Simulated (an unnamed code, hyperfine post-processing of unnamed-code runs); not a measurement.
# Li2FeSiO4: working out a paramagnetic 29Si shift

A spin-polarised calculation (DFT, PBEsol+U, plane-wave PAW, default files (PAW set soft_2), collinear spin, scalar-relativistic; the unnamed code) with all Fe moments parallel (S = 2 each) puts a spin density ρ↑ − ρ↓ of 0.1067 e/Å³, counted along the moments, at one Si nucleus (4 Fe through links of 111 to 118° (4)). Take g = 2, spin-only moments and Θ = 0 K (a pure Curie law); γ/2π of 29Si is -8.4655 MHz/T.

**Task.** Find the contact field, the hyperfine constant and the contact shift at 340 K and 360 K, supposing that the crystal is a paramagnet with these local moments at both.

1. A spin density ρ_s carries a moment density μB ρ_s, and the contact field is B_c = (2μ₀/3) μB ρ_s. For 1 e/Å³ that is 7.769 T, so B_c = 0.829 T.

2. With H = A S·I summed over the ions, A = γB_c/(2πS) = -8.4655 × 0.829 / 2 = -3.51 MHz.

3. In a field B0 the paramagnet reaches only a fraction of saturation, M/M_sat = g μB (S + 1) B0 / [3 k_B (T − Θ)]. At 340 K this is 3.9513e-03 per tesla, or 0.929 % at 2.35 T.

4. The shift is that fraction of B_c over B0, so B0 drops out: δ = 0.829 × 3.9513e-03 × 10⁶ = 3280 ppm at 340 K.

5. At 360 K it scales by (340 − Θ)/(360 − Θ) = 0.944, to 3090 ppm.

6. The sign says that the spin at the nucleus is parallel to the Fe moments, as where half-filled orbitals delocalise onto the site. Over this level and the 2 others of the session's ladder with the same moment and an open gap (any hybrids aside), the field runs from 0.538 to 0.829 T. Orbital and pseudocontact parts are not included.

The run (unnamed code, SCF and fields at the nuclei, PBEsol+U, spin-polarised, Li2FeSiO4, 16 atoms, k-mesh 4×4×5, cutoff 420 eV) took 32 s on 4 threads of Arm Neoverse V2, shared host.

[Hosts, paths, dates, database ids (printed as entryN), source tags and the programs' standing remarks are cut or masked in the printed files.]
